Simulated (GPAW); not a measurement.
Planning a run of GPAW 26.7.0 on MgO (Fm-3m). The input:

```python
import json
import numpy as np
from gpaw.mpi import world
from gpaw.response.g0w0 import G0W0

gw = G0W0('full.gpw',
    filename='gw',
    kpts=[0],
    bands=(6, 10),
    ecut=175,
    nbands=96,
    integrate_gamma='WS',
    ppa=True)
gw.calculate()
res = {mode: {k: v for k, v in r.items() if k != 'sigma_eskwn'}
       for mode, r in gw.all_results.items()}

if world.rank == 0:
    with open('result.json', 'w') as f:
        json.dump(res, f, default=lambda x: x.tolist())
```

```sh
mpirun -n 4 gpaw python run.py
```

The stored states that it reads are on a 8×8×8 mesh. Symmetry: Fm-3m, No. 225, cubic system. Conventional cell: a = 4.194 Å, b = 4.194 Å, c = 4.194 Å, α = 90.00°, β = 90.00°, γ = 90.00°. Nearest to Mg lie 6 O at 2.10 Å. Nearest to O lie 6 Mg at 2.10 Å. Farther neighbours and most contacts between anions are not listed.

Q: Estimate wall time and host memory on 4 MPI ranks of Intel Xeon 6975P-C (Granite Rapids), shared host.

It took 1.7 min; on shared hardware allow 51 s to 3.4 min. Peak host memory was 1.4 GiB.

The screening grows as filled bands × empty bands × pairs of k points, times the square of the screening basis for the matrix.

[Paths, hosts, dates, memory and timing lines, banners, echoed tables and standing remarks are left out of the program output.]

[Logs are printed without paths, hosts, clocks, repeated set-up lines and the standing remarks that a program may print on its own settings, such as how far it seeks lower states.]

[Runs of the session that timed out or met a known fault of the program may be left out.]

[Hosts, paths, dates, database ids (printed as entryN), source tags and the programs' standing remarks are cut or masked in the printed files.]
